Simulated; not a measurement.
# Optical response of a layer of HgI2 (model structure)

Aim: how much light one layer of HgI2 (model structure) absorbs, and at which energies. The structure is a model built here, which may or may not match a known phase.

Main program and level: unnamed code; DFT, PBE, plane-wave PAW, default files, scalar-relativistic, independent-particle optical response without local fields.

Most raw output is cut from this account.

**1. The structure**

The cell holds 3 atoms: 1 Hg and 2 I. Cell: a = 4.240 Å, b = 4.240 Å, c = 30.469 Å, α = 90.0°, β = 90.0°, γ = 60.0°. All Cd replaced by Hg in a single layer of CdI2. Vacuum lies along c. The height across the vacuum is the one that the program set for its solve, not the one typed.

**2. Relaxation**

Spectra hang on bond lengths, so the cell is first brought to its minimum.

This step: DFT, PBE, plane-wave PAW, default files, scalar-relativistic, relaxation.

input.yaml reads:

```yaml
crystal:
  lattice:
    - [4.23954616, 0.0, 0.0]
    - [2.11977308, 3.67155468, 0.0]
    - [0.0, 0.0, 19.42214369]
  atoms:
    - { symbol: Hg, position: [0.0, 0.0, 0.49998599] }
    - { symbol: I, position: [0.66666667, 0.66666667, 0.41415565] }
    - { symbol: I, position: [0.33333333, 0.33333333, 0.58584435] }
  periodic: [true, true, false]
kpoints:
  mp_grid: { grid: [7, 7, 1] }
scf:
  occupations: { method: fermi_dirac, width: 0.05 }
hamiltonian:
  xc: pbe
  pseudopotentials: { kind: paw }
output:
  forces: true
  stress: true
relax:
  f_tol: 0.02
  max_steps: 50
  cell: {}
```

On the command line:

```bash
$ dft run input.yaml --threads 4 --pin off --max-ram 8192MiB --backend cpu --events-out ev --progress --plain --runs-dir out
```

The job ended after 4.1 s (4 threads of AMD EPYC 9R45, shared host; peak memory 0.91 GiB).

With the open boundary the program solves in a cell lengthened to 30.5 Å along the normal; volumes below are of that cell.

The steps of the relaxation:

| step | energy less that of the first step (eV) | largest force component (eV/Å) | volume (Å³) |
| --- | --- | --- | --- |
| 1 | 0.0000 | 0.6882 | 474.27 |
| 2 | -0.0777 | 0.3210 | 483.18 |
| 3 | -0.1124 | 0.0637 | 491.34 |
| 4 | -0.1183 | 0.0240 | 499.84 |
| 5 | -0.1193 | 0.0022 | 504.93 |
| 6* | -0.1202 | 0.0023 | 504.93 |

Relaxation steps marked * repeat the geometry before them on a plane-wave basis chosen anew for their cell, so energy and pressure can jump there.

The run keeps the 12 symmetry operations that it works with, so distortions that break them were not tested.

| cell as run | before | after | change |
| --- | --- | --- | --- |
| a (Å) | 4.240 | 4.374 | +3.2 % |
| b (Å) | 4.240 | 4.374 | +3.2 % |

The atoms that moved most (Å, along periodic axes as changes of fractional coordinates times the final cell, across vacuum about the mean position):

| atom | dx | dy | dz | length |
| --- | --- | --- | --- | --- |
| I3 | 0.000 | 0.000 | 0.073 | 0.073 |
| I2 | 0.000 | 0.000 | -0.073 | 0.073 |

The relaxed structure:

```
Hg I
1.0
     4.37442    0.00000    0.00000
     2.18721    3.78835    0.00000
     0.00000    0.00000   30.46913
Hg I
1 2
Cartesian
  0.0000 0.0000 9.7110
  4.3744 2.5256 7.9708
  2.1872 1.2628 11.4512
```

The relaxation ends with a largest force component of 0.0023 eV/Å.

**3. Ground state and bands**

First the ground state: is it a metal or has it a gap?

This step: DFT, PBE, plane-wave PAW, default files, scalar-relativistic, ground state.

The cell differs from the one that the last finished run ended in (c 30.469 → 18.480 Å).

input.yaml reads:

```yaml
crystal:
  lattice:
    - [4.3744154509, 0.0, 0.0]
    - [2.1872077255, 3.7883549072, 0.0]
    - [0.0, 0.0, 18.48]
  atoms:
    - { symbol: Hg, position: [0.0, 0.0, 0.5] }
    - { symbol: I, position: [0.6666666667, 0.6666666667, 0.405832942] }
    - { symbol: I, position: [0.3333333333, 0.3333333333, 0.594167058] }
kpoints:
  mp_grid: { grid: [7, 7, 1] }
  band_path:
    path:
      - [0.0, 0.0, 0.0]
      - [0.0, -0.5, 0.0]
      - [0.33333333, -0.33333333, 0.0]
      - [0.0, 0.0, 0.0]
    npoints: 20
scf:
  occupations: { method: fermi_dirac, width: 0.05 }
  n_extra_bands: 7
hamiltonian:
  xc: pbe
  pseudopotentials: { kind: paw }
output:
  forces: true
  stress: true
  populations: true
  write_bands: true
```

Elapsed: 1.4 s, on 4 threads; peak memory 0.79 GiB; 4.9 s of CPU time.

Read-outs, printed or worked out from the files:

```
free energy                  : -28839.9612 eV
Fermi energy                 : -0.9289 eV
gap by band count            : 1.494 eV
electrons                    : 54
symmetry operations          : 12
gap on the path              : 1.425 eV
least direct gap on the path : 1.590 eV
```

There is a gap, 1.42 eV on the path, so no carriers' term is needed.

The electronic bands at the labelled points (eV, zero at the Fermi level; v1 is the highest filled band, c1 the lowest empty one):

| point | v4 | v3 | v2 | v1 | c1 | c2 | c3 | c4 |
| --- | --- | --- | --- | --- | --- | --- | --- | --- |
| Γ | -1.26 | -1.26 | -0.74 | -0.74 | 1.00 | 3.61 | 5.01 | 5.12 |
| halfway | -1.90 | -1.73 | -1.34 | -0.84 | 1.29 | 4.25 | 5.34 | 5.51 |
| M | -2.26 | -2.15 | -1.11 | -0.91 | 0.68 | 4.24 | 5.48 | 5.86 |
| halfway | -2.56 | -2.33 | -1.23 | -1.12 | 1.02 | 4.89 | 5.46 | 5.79 |
| K | -2.89 | -2.70 | -1.26 | -1.26 | 1.20 | 5.28 | 5.28 | 6.60 |
| halfway | -2.38 | -1.71 | -1.23 | -1.10 | 1.36 | 4.88 | 4.95 | 5.54 |
| Γ | -1.26 | -1.26 | -0.74 | -0.74 | 1.00 | 3.61 | 5.01 | 5.12 |

**4. Spectrum**

The spectrum is a sum over vertical transitions between filled and empty bands at the fixed density, so many empty bands are needed.

This step: DFT, PBE, plane-wave PAW, default files, scalar-relativistic, independent-particle optical response without local fields.

input.yaml, the sections that differ from step 3:

```yaml
kpoints:
  mp_grid: { grid: [7, 7, 1] }
scf:
  occupations: { method: fixed }
output:
  optics:
    e_range: [0, 12]
    de: 0.05
    sigma: 0.05
    nscf_kmesh: { grid: [12, 12, 1] }
    bands: { spectra_wanted_up_to: 12 }
# crystal, hamiltonian: as in step 3
```

Run time: 13 s. Hardware: 4 threads; peak memory 1.3 GiB.

Numbers from this step:

```
static polarisability along x                         : 3.606 Å
onset (0.5 % absorbance, or the direct gap if higher) : 1.986 eV
strongest absorbance peak                             : 3.002 eV
peak absorbance                                       : 23.11 %
least direct gap on the mesh                          : 1.590 eV
bands summed                                          : 67
spectra valid up to                                   : 16.91 eV
program's estimate of the k-sum error in Im epsilon   : 0.12 %
electrons in the f-sum                                : 21.19
```

The absorbance of the free sheet, E ∥ x or y has structure finer than the step of the table below, so its rows give means over 0.25 eV, whole bins alone (the curve runs from 0 to 12 eV). Peaks (eV: height): 3.000: 23.1, 5.200: 21.8, 6.400: 19.4, 6.600: 16.5, 7.050: 13.9, 8.400: 13.8, 10.100: 8.80.

Table of absorbance of the free sheet, E ∥ x or y by photon energy; means over each step:

| photon energy (eV) | absorbance of the free sheet, E ∥ x or y (%) |
| --- | --- |
| 1.25 | 0 |
| 1.50 | 0.00602 |
| 1.75 | 0.165 |
| 2.00 | 0.520 |
| 2.25 | 2.77 |
| 2.50 | 5.62 |
| 2.75 | 5.96 |
| 3.00 | 17.6 |
| 3.25 | 9.24 |
| 3.50 | 6.94 |
| 3.75 | 6.47 |
| 4.00 | 6.34 |
| 4.25 | 5.99 |
| 4.50 | 2.57 |
| 4.75 | 2.94 |
| 5.00 | 8.20 |
| 5.25 | 16.5 |
| 5.50 | 9.23 |
| 5.75 | 7.82 |
| 6.00 | 7.12 |
| 6.25 | 12.0 |
| 6.50 | 16.6 |
| 6.75 | 10.6 |
| 7.00 | 12.0 |
| 7.25 | 10.4 |
| 7.50 | 7.80 |
| 7.75 | 6.17 |
| 8.00 | 7.25 |
| 8.25 | 11.4 |
| 8.50 | 11.8 |
| 8.75 | 10.1 |
| 9.00 | 8.97 |
| 9.25 | 7.41 |
| 9.50 | 7.04 |
| 9.75 | 6.67 |
| 10.00 | 7.85 |
| 10.25 | 7.45 |
| 10.50 | 6.76 |
| 10.75 | 6.38 |
| 11.00 | 6.32 |
| 11.25 | 5.76 |
| 11.50 | 5.54 |
| 11.75 | 6.85 |

The Im polarisability per area, E ∥ x or y has structure finer than the step of the table below, so its rows give means over 0.25 eV, whole bins alone (the curve runs from 0 to 12 eV). Peaks (eV: height): 2.550: 4.19, 3.000: 16.1, 5.150: 8.59, 6.400: 5.99, 8.400: 3.01.

Table of Im polarisability per area, E ∥ x or y by photon energy; means over each step:

| photon energy (eV) | Im polarisability per area, E ∥ x or y (Å) |
| --- | --- |
| 1.25 | 0 |
| 1.50 | 0.00585 |
| 1.75 | 0.144 |
| 2.00 | 0.409 |
| 2.25 | 1.98 |
| 2.50 | 3.75 |
| 2.75 | 3.68 |
| 3.00 | 11.5 |
| 3.25 | 4.97 |
| 3.50 | 3.36 |
| 3.75 | 2.90 |
| 4.00 | 2.66 |
| 4.25 | 2.39 |
| 4.50 | 0.920 |
| 4.75 | 1.00 |
| 5.00 | 2.92 |
| 5.25 | 6.12 |
| 5.50 | 2.92 |
| 5.75 | 2.32 |
| 6.00 | 2.01 |
| 6.25 | 3.47 |
| 6.50 | 4.89 |
| 6.75 | 2.81 |
| 7.00 | 3.08 |
| 7.25 | 2.53 |
| 7.50 | 1.78 |
| 7.75 | 1.34 |
| 8.00 | 1.55 |
| 8.25 | 2.45 |
| 8.50 | 2.48 |
| 8.75 | 2.03 |
| 9.00 | 1.73 |
| 9.25 | 1.36 |
| 9.50 | 1.26 |
| 9.75 | 1.15 |
| 10.00 | 1.34 |
| 10.25 | 1.24 |
| 10.50 | 1.09 |
| 10.75 | 0.997 |
| 11.00 | 0.966 |
| 11.25 | 0.854 |
| 11.50 | 0.802 |
| 11.75 | 0.987 |

Table of Re polarisability per area, E ∥ x or y by photon energy:

| photon energy (eV) | Re polarisability per area, E ∥ x or y (Å) |
| --- | --- |
| 0.00 | 3.61 |
| 0.25 | 3.62 |
| 0.50 | 3.67 |
| 0.75 | 3.77 |
| 1.00 | 3.91 |
| 1.25 | 4.12 |
| 1.50 | 4.46 |
| 1.75 | 5.02 |
| 2.00 | 5.70 |
| 2.25 | 8.03 |
| 2.50 | 6.24 |
| 2.75 | 7.33 |
| 3.00 | 3.23 |
| 3.25 | -1.05 |
| 3.50 | -0.145 |
| 3.75 | 0.402 |
| 4.00 | 0.772 |
| 4.25 | -0.483 |
| 4.50 | 1.03 |
| 4.75 | 2.25 |
| 5.00 | 5.04 |
| 5.25 | -1.42 |
| 5.50 | -0.170 |
| 5.75 | 0.467 |
| 6.00 | 1.09 |
| 6.25 | 1.92 |
| 6.50 | -1.30 |
| 6.75 | -1.65 |
| 7.00 | -0.0380 |
| 7.25 | -1.10 |
| 7.50 | -1.07 |
| 7.75 | -0.754 |
| 8.00 | 0.638 |
| 8.25 | 0.114 |
| 8.50 | -1.11 |
| 8.75 | -1.11 |
| 9.00 | -0.962 |
| 9.25 | -0.982 |
| 9.50 | -1.11 |
| 9.75 | -0.654 |
| 10.00 | -0.550 |
| 10.25 | -1.04 |
| 10.50 | -0.819 |
| 10.75 | -0.736 |
| 11.00 | -0.750 |
| 11.25 | -0.777 |
| 11.50 | -0.558 |
| 11.75 | -0.660 |
| 12.00 | -0.526 |

**5. Static response with local fields**

A static field by perturbation theory: the induced potential is included, and the Born charges come with it.

This step: DFT, PBE, plane-wave PAW, default files, scalar-relativistic, static field response by perturbation theory with local fields.

input.yaml, the sections that differ from step 4:

```yaml
crystal:
  lattice:
    - [4.3744154509, 0.0, 0.0]
    - [2.1872077255, 3.7883549072, 0.0]
    - [0.0, 0.0, 18.48]
  atoms:
    - { symbol: Hg, position: [0.0, 0.0, 0.5] }
    - { symbol: I, position: [0.6666666667, 0.6666666667, 0.405832942] }
    - { symbol: I, position: [0.3333333333, 0.3333333333, 0.594167058] }
  periodic: [true, true, false]
dielectric: {}
# kpoints, scf, hamiltonian: as in step 4
# output: removed
```

Wall time 23 s (4 threads); peak memory 2 GiB; 86 s of CPU time.

This step gave:

| Property | Result |
| --- | --- |
| static polarisability along x | 3.300 Å |

Polarisability per area with local fields (Å):

```
3.30 0.00 0.00
0.00 3.30 0.00
0.00 0.00 0.44
```

Diagonal elements. Born, by row:

| atom | Z*xx (e) | Z*yy (e) | Z*zz (e) |
| --- | --- | --- | --- |
| Hg1 | 3.382 | 3.382 | 0.337 |
| I2 | -1.691 | -1.691 | -0.169 |
| I3 | -1.691 | -1.691 | -0.169 |

The principal values of the polarisability per area with local fields are 0.44, 3.30 and 3.30 Å.

**6. Results**

* gap on the path: 1.42 eV
* least direct gap on the path: 1.59 eV
* static polarisability along x: 3.61 Å
* onset (0.5 % absorbance, or the direct gap if higher): 1.99 eV
* strongest absorbance peak: 3.00 eV
* peak absorbance: 23.1 %
* static polarisability along x (static response with local fields): 3.30 Å

In words: At this level (PBE, independent particles) the HgI2 sheet has a static in-plane polarisability of 3.61 Å (3.30 Å with local fields) and absorbs 2.7 % of green light at normal incidence. The gap is indirect (1.42 eV), so absorption without phonons can begin only at the direct gap of 1.59 eV. In the base run the highest peak of the absorbance is 23.1 % of normally incident light, at 3.00 eV (E ∥ x, up to 12 eV). With local fields and the functional's kernel the static response is 3.30 against 3.61 for independent particles (-9 %). In the base spectrum excitons and phonon-assisted transitions are missing, and so are local fields; PBE gaps are as a rule too small, which pulls the onset down and the polarisability up, while the missing spin-orbit coupling works the other way with such heavy atoms. In the base run ε includes the program's bounded estimate of what the bands above those summed add. Spin-orbit coupling is left out although heavy atoms are present. In the base run the cell is 18.5 Å high, and the in-plane polarisability is (ε − 1) times that height over 4π; a run in another cell uses its own height.

[Logs are printed without paths, hosts, clocks, repeated set-up lines and the standing remarks that a program may print on its own settings, such as how far it seeks lower states.]

[Hosts, paths, dates, database ids (printed as entryN), source tags and the programs' standing remarks are cut or masked in the printed files.]
